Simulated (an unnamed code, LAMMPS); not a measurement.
# A ladder of settings on amorphous polythiophene (as short chains C22S5H16) at 500 K (86 atoms)

Aim: see how far forces, energy, pressure and gap of amorphous polythiophene (as short chains C22S5H16) at 500 K (86 atoms) move when the settings change, and what each change costs. A setting counts as converged where the r.m.s. difference of forces stays under 1 % of the r.m.s. force.

Method: Kohn-Sham DFT, PBE+D3(BJ), PAW (set soft_2), plane waves, in the unnamed code.

Most raw output is cut from this account.

### 1. Set-up

The cell holds 86 atoms: 44 C, 10 S and 32 H. Cell: a = 10.824 Å, b = 10.824 Å, c = 10.824 Å, α = 90.0°, β = 90.0°, γ = 90.0°. 2 polythiophene chains of 5 units with methyl end groups placed at random, at 1.15 g/cm³; overlaps pushed apart, then 20 ps at 800 K with MMFF94 bonds, angles, torsions, charges and radii (Halgren, J. Comput. Chem. 17, 490 (1996)) in harmonic and 12-6 forms. Snapshot after 30 ps at 500 K and fixed volume.

What the set-up can't give: The network of contacts between molecules at the start is that of the classical potential that made the cell, and needn't be the one that DFT or experiment would give. The density was typed from a rule of thumb and may lie off the real one at this temperature. Only the Γ point is sampled in the main run, in a cell whose shortest periodic width is 11 Å.

### 2. The classical run that made the cell

A classical potential supplies the starting structure, since it reaches far longer times than DFT.

This step: classical MD, MMFF94 bonds, angles, torsions, charges and radii (Halgren, J. Comput. Chem. 17, 490 (1996)) in harmonic and 12-6 forms; charges of ions scaled by 0.8 (LAMMPS 22 Jul 2025 - Update 4).

File in.lmp:

```
# amorphous polythiophene
units real
atom_style full
boundary p p p
bond_style harmonic
angle_style harmonic
dihedral_style opls
improper_style harmonic
special_bonds lj 0 0 0.5 coul 0 0 0.75
read_data data.lmp
neigh_modify delay 0 every 1 check yes one 4000
comm_modify cutoff 12.0
timestep 0.5
thermo_style custom step time temp pe press density
thermo_modify norm yes
# push overlapping molecules apart
pair_style soft 2.6
pair_coeff * * 0.0
variable a equal ramp(1,60)
fix ad all adapt 1 pair soft a * * v_a
velocity all create 800 659408 mom yes dist gaussian
fix lim all nve/limit 0.03
fix lan all langevin 800 800 50 659409 zero yes
thermo 1000
run 3000 post no
unfix ad
pair_style lj/cut/coul/long 9.0
pair_modify mix arithmetic tail yes
pair_coeff 1 1 0.0678 3.3680   # C
pair_coeff 2 2 0.0678 3.5860   # C
pair_coeff 3 3 0.2681 3.7370   # S
pair_coeff 4 4 0.0216 2.5400   # H
kspace_style pppm 1.0e-4
thermo 100
# [... 16 lines left out ...]
compute msd all msd com yes
thermo 7500
fix md all nvt temp 500 500 100
run 30000 post no
print "== T500: mean square displacement over the hold $(c_msd[4]:%.2f) A^2"
unfix md
uncompute msd
write_dump all custom T500.dump id type xs ys zs modify sort id
```

Command:

```bash
$ lmp -in in.lmp -log none -nocite
```

The input also reads data.lmp (atoms, bonds and types; not printed here).

### 3. Plane-wave single point

The first run fixes the reference, at a cutoff of 420 eV.

File input.yaml:

```yaml
crystal:
  lattice:
    - [10.82419, 0.0, 0.0]
    - [0.0, 10.82419, 0.0]
    - [0.0, 0.0, 10.82419]
  atoms:
    - { symbol: C, position: [0.62602, 0.5487, 0.2525] }
    - { symbol: C, position: [0.52437, 0.64848, 0.25412] }
    - { symbol: C, position: [0.48296, 0.72803, 0.33813] }
    - { symbol: C, position: [0.38018, 0.80329, 0.29836] }
    - { symbol: C, position: [0.34142, 0.77252, 0.18685] }
    - { symbol: S, position: [0.42771, 0.64731, 0.13366] }
    - { symbol: C, position: [0.251, 0.83912, 0.11595] }
    - { symbol: C, position: [0.20518, 0.95606, 0.14462] }
[... 74 atom lines left out ...]
    - { symbol: H, position: [0.18036, 0.59235, 0.45972] }
    - { symbol: H, position: [0.95707, 0.54847, 0.54141] }
    - { symbol: H, position: [0.97405, 0.40268, 0.53679] }
    - { symbol: H, position: [0.94241, 0.4684, 0.68528] }
kpoints:
  mp_grid: { grid: [1, 1, 1] }
hamiltonian:
  xc: pbe
  dispersion: d3bj
scf:
  occupations: { method: fixed }
output:
  forces: true
  stress: true
  populations: true
  dos:
    method: { smearing: { sigma: 0.1 } }
    de: 0.1
    projected: { site_lists: { C: [C], H: [H], S: [S] } }
  eigenvalues: true
  write_density: true
  write_potential: true
  volumetric_format: npy
```

Command:

```bash
$ dft run input.yaml --threads 4 --pin off --max-ram 8192MiB --backend cpu --events-out ev --progress --plain --runs-dir out
```

It took 11 s on 4 threads of Arm Neoverse V2, shared host; peak memory 1.2 GiB.

The program notes that the exchange-correlation potential is rough where the density is thin.

Numbers from this run:

```yaml
free_energy: -20567.1937 eV
free_energy_per_atom: -239.1534 eV/atom
scf_cycles: 10
pressure: 3.398 GPa
r_m_s_force_component: 1.218 eV/Å
longest_force: 5.334 eV/Å
fermi_energy: 0.9306 eV
spacing_of_highest_filled_and_lowest_empty_level: 1.807 eV
spilling_of_the_projection: 0.01339
```

The r.m.s. force component of 1.2 eV/Å and the pressure of 3.4 GPa set the scale for the differences below.

### 4. Functional RPBE+D3(BJ)

This functional strengthens the gradient correction of exchange, which tends to weaken binding against PBE. Besides, the parameters of the dispersion term change with the functional.

This step: Kohn-Sham DFT, RPBE+D3(BJ), PAW (set soft_2), plane waves (unnamed code).

input.yaml, the sections that differ from step 3:

```yaml
hamiltonian:
  xc: rpbe
  dispersion: d3bj
output:
  forces: true
  stress: true
  populations: true
  dos:
    method: { smearing: { sigma: 0.15 } }
    de: 0.1
    projected: { site_lists: { C: [C], H: [H], S: [S] } }
  eigenvalues: true
# crystal, kpoints, scf: as in step 3
```

It took 10 s on 4 threads; peak memory 1.2 GiB.

The program notes that the dispersion model switches parameters near this geometry.

Forces differ from the reference by 120 meV/Å r.m.s., 9.8 % of their size; the pressure by +0.57 GPa and the gap by +0.014 eV. The program warns that the dispersion model switches parameters near this geometry, so part of the change in forces and pressure may be an artefact.

### 5. Support functions low

The cell is solved in localised support functions.

This step: Kohn-Sham DFT, PBE+D3(BJ), PAW (set soft_2), localised support functions (low) (unnamed code).

input.yaml, the sections that differ from step 4:

```yaml
hamiltonian:
  xc: pbe
  dispersion: d3bj
scf:
  occupations: { method: fixed }
  eigensolver: { kind: { support_functions: { accuracy: low } } }
  max_iter: 150
output:
  forces: true
  stress: true
  populations: true
  dos:
    method: { smearing: { sigma: 0.1 } }
    de: 0.1
    projected: { site_lists: { C: [C], H: [H], S: [S] } }
  eigenvalues: true
# crystal, kpoints: as in step 4
```

Run time: 56 s. Hardware: 4 threads; peak memory 1.6 GiB; 3.6 min of CPU time.

The program notes that the band table was not solved further than the SCF left it and it switched symmetry off.

Keys that differ from the reference: support_functions.accuracy = "low" and scf.max_iter = 150.

Forces differ from the reference by 4.3 meV/Å r.m.s., 0.35 % of their size, within a tolerance of 1 %; the energy by -3.1 meV/atom and the pressure by -0.021 GPa. It took 56 s and 12 cycles; the reference's time can't be set against it, since the two runs asked for unlike analyses.

### 6. K-mesh 2×2×2

A denser mesh tests the sampling of the Brillouin zone.

This step: Kohn-Sham DFT, PBE+D3(BJ), PAW (set soft_2), plane waves (unnamed code).

input.yaml, the sections that differ from step 5:

```yaml
kpoints:
  mp_grid: { grid: [2, 2, 2] }
scf:
  occupations: { method: fixed }
# crystal, hamiltonian, output: as in step 5
```

Elapsed: 85 s, on 4 threads; peak memory 5.8 GiB; 5.6 min of CPU time.

Forces differ from the reference by 14 meV/Å r.m.s., 1.1 % of their size, over a tolerance of 1 %; the energy by +0.100 meV/atom and the gap by -0.13 eV. It took 85 s and 10 cycles; the reference's time can't be set against it, since the two runs asked for unlike analyses. This is the tighter run, so the reference isn't converged in this setting (nor is this run shown to be).

### 7. Own harder PAW set (820 eV)

Another set of potentials is tried, to see how much of the result hangs on them. Both sets freeze the same number of core electrons. Besides, the cutoff goes from 420 to 820 eV.

This step: Kohn-Sham DFT, PBE+D3(BJ), PAW (dft set), plane waves (unnamed code).

input.yaml, the sections that differ from step 6:

```yaml
kpoints:
  mp_grid: { grid: [1, 1, 1] }
hamiltonian:
  xc: pbe
  dispersion: d3bj
  pseudopotentials: { kind: paw, source: dft }
output:
  forces: true
  stress: true
  populations: true
  dos:
    method: { smearing: { sigma: 0.15 } }
    de: 0.1
    projected: { site_lists: { C: [C], H: [H], S: [S] } }
  eigenvalues: true
# crystal, scf: as in step 6
```

Wall time 32 s (4 threads); peak memory 3.1 GiB.

Keys that differ from the reference: hamiltonian.pseudopotentials.kind = "paw" and hamiltonian.pseudopotentials.source = "dft".

Forces differ from the reference by 5.6 meV/Å r.m.s., 0.46 % of their size; the pressure by -0.021 GPa. It took 32 s and 12 cycles; the reference's time can't be set against it, since the two runs asked for unlike analyses.

### 8. Another try, on a changed input

A doubtful change is made on purpose, to see how the program answers.

This step: Kohn-Sham DFT, PBE+D3(BJ), PAW (set soft_2), plane waves (unnamed code).

input.yaml, the sections that differ from step 7:

```yaml
hamiltonian:
  xc: pbe
  dispersion: d3bj
scf:
  occupations: { method: fixed }
  max_iter: 60
output:
  forces: true
basis:
  ecutwfc: "20 eV"
# crystal, kpoints: as in step 7
```

It took 1.3 s on 4 threads; peak memory 0.26 GiB; 4 s of CPU time.

The program notes that the cutoff lies under the one recommended for these potentials and the forces don't sum to zero within tolerance.

The run converged on the changed input; its numbers don't describe the system as set up.

The fault in the input: a cutoff far too low (basis.ecutwfc = "20 eV"). The fix is to take out basis.ecutwfc.

Against the plane-wave single point:

```
r.m.s. difference of force components : 46620 meV/Å
longest difference of force vectors   : 160200 meV/Å
force difference over r.m.s. force    : 3828 %
```

### 9. Other settings

Changed here: magnetization.spin_polarized = true, scf.algorithm = "direct_min" and starting moments = "other".

File input.yaml:

```yaml
crystal:
  lattice:
    - [10.82419, 0.0, 0.0]
    - [0.0, 10.82419, 0.0]
    - [0.0, 0.0, 10.82419]
  atoms:
    - { symbol: C, position: [0.62602, 0.5487, 0.2525], spin: 0.5 }
    - { symbol: C, position: [0.52437, 0.64848, 0.25412], spin: -2.0 }
    - { symbol: C, position: [0.48296, 0.72803, 0.33813], spin: 0.5 }
    - { symbol: C, position: [0.38018, 0.80329, 0.29836], spin: 2.0 }
    - { symbol: C, position: [0.34142, 0.77252, 0.18685], spin: -2.0 }
    - { symbol: S, position: [0.42771, 0.64731, 0.13366], spin: 0.5 }
    - { symbol: C, position: [0.251, 0.83912, 0.11595], spin: 2.0 }
    - { symbol: C, position: [0.20518, 0.95606, 0.14462], spin: -1.0 }
[... 74 atom lines left out ...]
    - { symbol: H, position: [0.18036, 0.59235, 0.45972], spin: 2.0 }
    - { symbol: H, position: [0.95707, 0.54847, 0.54141], spin: -0.5 }
    - { symbol: H, position: [0.97405, 0.40268, 0.53679], spin: 1.0 }
    - { symbol: H, position: [0.94241, 0.4684, 0.68528], spin: 4.0 }
kpoints:
  mp_grid: { grid: [1, 1, 1] }
hamiltonian:
  xc: pbe
  dispersion: d3bj
scf:
  occupations: { method: fixed }
  algorithm: direct_min
output:
  forces: true
  stress: true
  populations: intrinsic
  dos:
    method: { smearing: { sigma: 0.1 } }
    de: 0.1
    projected: { site_lists: { C: [C], H: [H], S: [S] } }
  eigenvalues: true
magnetization:
  spin_polarized: true
```

Wall time 0.05 s (4 threads); peak memory 0.075 GiB.

The run ended with an error.

The program's message: “Error: inconsistent input (scf.occupations.method, magnetization): a σ = 0 step fill (method: fixed, or a smearing width below the step floor) with no hard lock on the total moment puts the same N_el/ …”

Runs without a result: magnetization.spin_polarized = true, scf.algorithm = "direct_min" and starting moments = "other" (refused).

### 10. The ladder side by side

Differences are against the plane-wave reference (Kohn-Sham DFT, PBE+D3(BJ), PAW (set soft_2), plane waves), whose r.m.s. force component is 1.22 eV/Å. Energies are set beside the reference only for runs with its functional, potentials and electron count. Times are for 4 threads of Arm Neoverse V2, shared host. The reference's time includes grids, which some other runs skip.

```csv
run,"Δ force, r.m.s. (meV/Å)",share of r.m.s. force (%),Δ energy (meV/atom),Δ pressure (GPa),Δ gap (eV),cycles,time,host memory (GiB)
reference,-,-,-,-,-,10,11 s,1.2
functional RPBE+D3(BJ) ‡,120,9.82,-,0.569,0.0139,10,10 s,1.2
support functions low,4.30,0.353,-3.09,-0.0213,4.0e-4,12,56 s,1.6
k-mesh 2×2×2,13.8,1.13,0.0995,-1.0e-4,-0.129,10,85 s,5.8
own harder PAW set (820 eV),5.62,0.461,-,-0.0206,-8.0e-4,12,32 s,3.1
```

‡ The program warns that the dispersion model switches parameters near this geometry, so part of these differences may be an artefact.

### 11. The reference in detail

With the settings judged, the reference run is read for its physics.

Neighbours are counted within 1.85 Å (C-C), 1.34 Å (C-H), 2.17 Å (C-S).

Length of the force by element and coordination:

```csv
element,coordination,atoms,mean length of the force (eV/Å),spread,least,most
C,all,44,2.21,1.02,0.580,5.33
C,3,40,2.16,1.06,0.580,5.33
C,4,4,2.72,0.226,2.47,3.06
H,all,32,1.24,0.874,0.321,3.53
S,all,10,2.01,0.9,0.852,3.98
```

Löwdin charges by element and coordination (they lack the spilled electrons, 0.042 e an atom on average):

```csv
element,coordination,atoms,mean charge (e),spread,least,most
C,all,44,-0.164,0.104,-0.501,-0.0763
C,3,40,-0.133,0.0297,-0.185,-0.0763
C,4,4,-0.481,0.0166,-0.501,-0.463
H,all,32,0.206,0.0144,0.171,0.237
S,all,10,0.421,0.043,0.342,0.499
```

Density of states as counts of states in windows of 1 eV (from the Fermi level), total and the larger projections:

```csv
from (eV),to (eV),total,C p,S p,H s,C s,S s
-18,-17,9.9,2.2,0.5,0.3,4.8,2.0
-17,-16,0.0,0.0,0.0,0.0,0.0,0.0
-16,-15,7.1,1.6,0.5,0.4,4.4,0.1
-15,-14,15.2,4.4,0.3,1.3,6.8,2.2
-14,-13,17.6,5.2,0.2,1.5,6.6,3.9
-13,-12,5.6,2.0,0.1,0.7,2.5,0.2
-12,-11,2.6,0.9,0.1,0.3,1.2,0.0
-11,-10,11.7,6.4,0.5,1.0,3.0,0.5
-10,-9,8.1,4.1,0.8,1.0,1.8,0.3
-9,-8,26.3,13.7,3.1,3.7,3.2,2.1
-8,-7,6.2,3.8,0.8,0.8,0.6,0.1
-7,-6,22.2,15.2,1.7,3.7,0.7,0.3
-6,-5,35.1,24.6,3.8,4.8,0.7,0.7
-5,-4,38.6,23.8,8.9,4.4,0.4,0.7
-4,-3,13.9,5.6,6.4,0.8,0.2,0.8
-3,-2,10.6,7.6,2.8,0.2,0.0,0.0
-2,-1,19.3,10.7,8.3,0.2,0.1,0.0
-1,0,7.2,6.6,0.4,0.1,0.0,0.0
0,1,0.8,0.7,0.0,0.0,0.0,0.0
1,2,3.8,2.8,0.8,0.0,0.0,0.0
2,3,6.2,4.4,1.1,0.2,0.1,0.0
3,4,22.0,9.4,4.9,1.7,1.7,0.2
4,5,26.3,10.1,3.1,2.8,1.9,0.3
```

With fixed occupations the program's Fermi level is the highest filled level; weight inside the gap is the broadening of levels at its edges.

Between -19 and -18 eV lie 10 more states.

The levels nearest the highest filled one (over half full), pooled over k-points and spins:

```csv
level less the highest filled one (eV),occupation
-1.34,2
-1.20,2
-0.601,2
-0.578,2
-0.0789,2
0,2
1.81,0
1.94,0
2.25,0
2.48,0
2.95,0
3.11,0
```

Valence density in the ac plane at fractional y = 0.798, with atoms of C and S and H within 0.2 Å of it. It is the smooth field of the valence electrons, not physical close to the nuclei.

Ten even steps from '0' (0.0 e/Å³) to '9' (2.2 e/Å³), each cell a mean:
```
000124214310000000012333321000
000024344200000000012211000000
000001232100000000123310000000
000000000000000001346631000000
000000000000000014557851000000
011110000000000002222320000000
123321000000000000000000000000
124431000000000000000000000000
012210000000000000000000000000
000000000000000000000000000000
000000000000000000000000000000
110000000000000000000000000011
444310000000000000000000000013
688610000000000110000000000025
753200000011111110000000000136
521000000135543210000000011367
410000000268853100000000013578
510000001389631000000000012367
310000012588410000000000000123
000000135786210000000001100000
000001357753100000000012210000
000001455311000000000134432000
000002454200000000000243143100
000013454200000000001354353100
```
Columns run along a (10.8 Å), rows up along c (10.8 Å). Atoms in or near the plane, at fractional coordinates: C at (0.38, 0.30), S at (0.23, 0.96), C at (0.95, 0.30), S at (0.80, 0.04), H at (0.10, 0.44), H at (0.58, 0.80).

Electrostatic potential energy in the ac plane at fractional y = 0.798, with atoms of C and S and H within 0.2 Å of it. With pseudopotentials it is smooth inside the atoms' cores, unlike the true potential.

Ten even steps from '0' (-38 eV) to '9' (6 eV), each cell a mean:
```
999961120589999999987775468999
999972002699999999988788899999
999987557899999999987789999999
999999899999999998741279999999
999999999999999972341268999999
988789999999999986787789999999
975468999999999999999999999999
974468999999999999999999999999
987789999999999999999999999999
999999999999999999999999999999
999999999999999999999999999999
999999999999999999999999999999
466589999999999999999999999987
012179999999999989999999999972
136899999998888899999999999873
579999999852367799999999998622
489999999710057899999999988200
689999999720279999999999998522
789999997312789999999999999887
999999875101799999999999999999
999998512435899999999987778999
999998512689999999999851126899
999998656899999999999720204899
999984002799999999998740005999
```
Columns run along a (10.8 Å; values clipped at the 3rd and 97th percentile), rows up along c (10.8 Å). Atoms in or near the plane, at fractional coordinates: C at (0.38, 0.30), S at (0.23, 0.96), C at (0.95, 0.30), S at (0.80, 0.04), H at (0.10, 0.44), H at (0.58, 0.80).

Mean Löwdin charges: C -0.16, H +0.21, S +0.42 e (they miss 1.3 % of the electrons, so they add up to more than the cell's charge). The largest share in the top eV of filled states is C p (92 % of the projected weight), and in the lowest eV of empty states C p (77 % of the projected weight).

[end of part 1 of 2]

[Logs are printed without paths, hosts, clocks, repeated set-up lines and the standing remarks that a program may print on its own settings, such as how far it seeks lower states.]

[Hosts, paths, dates, database ids (printed as entryN), source tags and the programs' standing remarks are cut or masked in the printed files.]

[The MMFF94 radii named for the starting cell were scaled by 0.96; in molecules described by MMFF94, hydrogen bound to N, O or S took a small fixed 12-6 site in their place.]
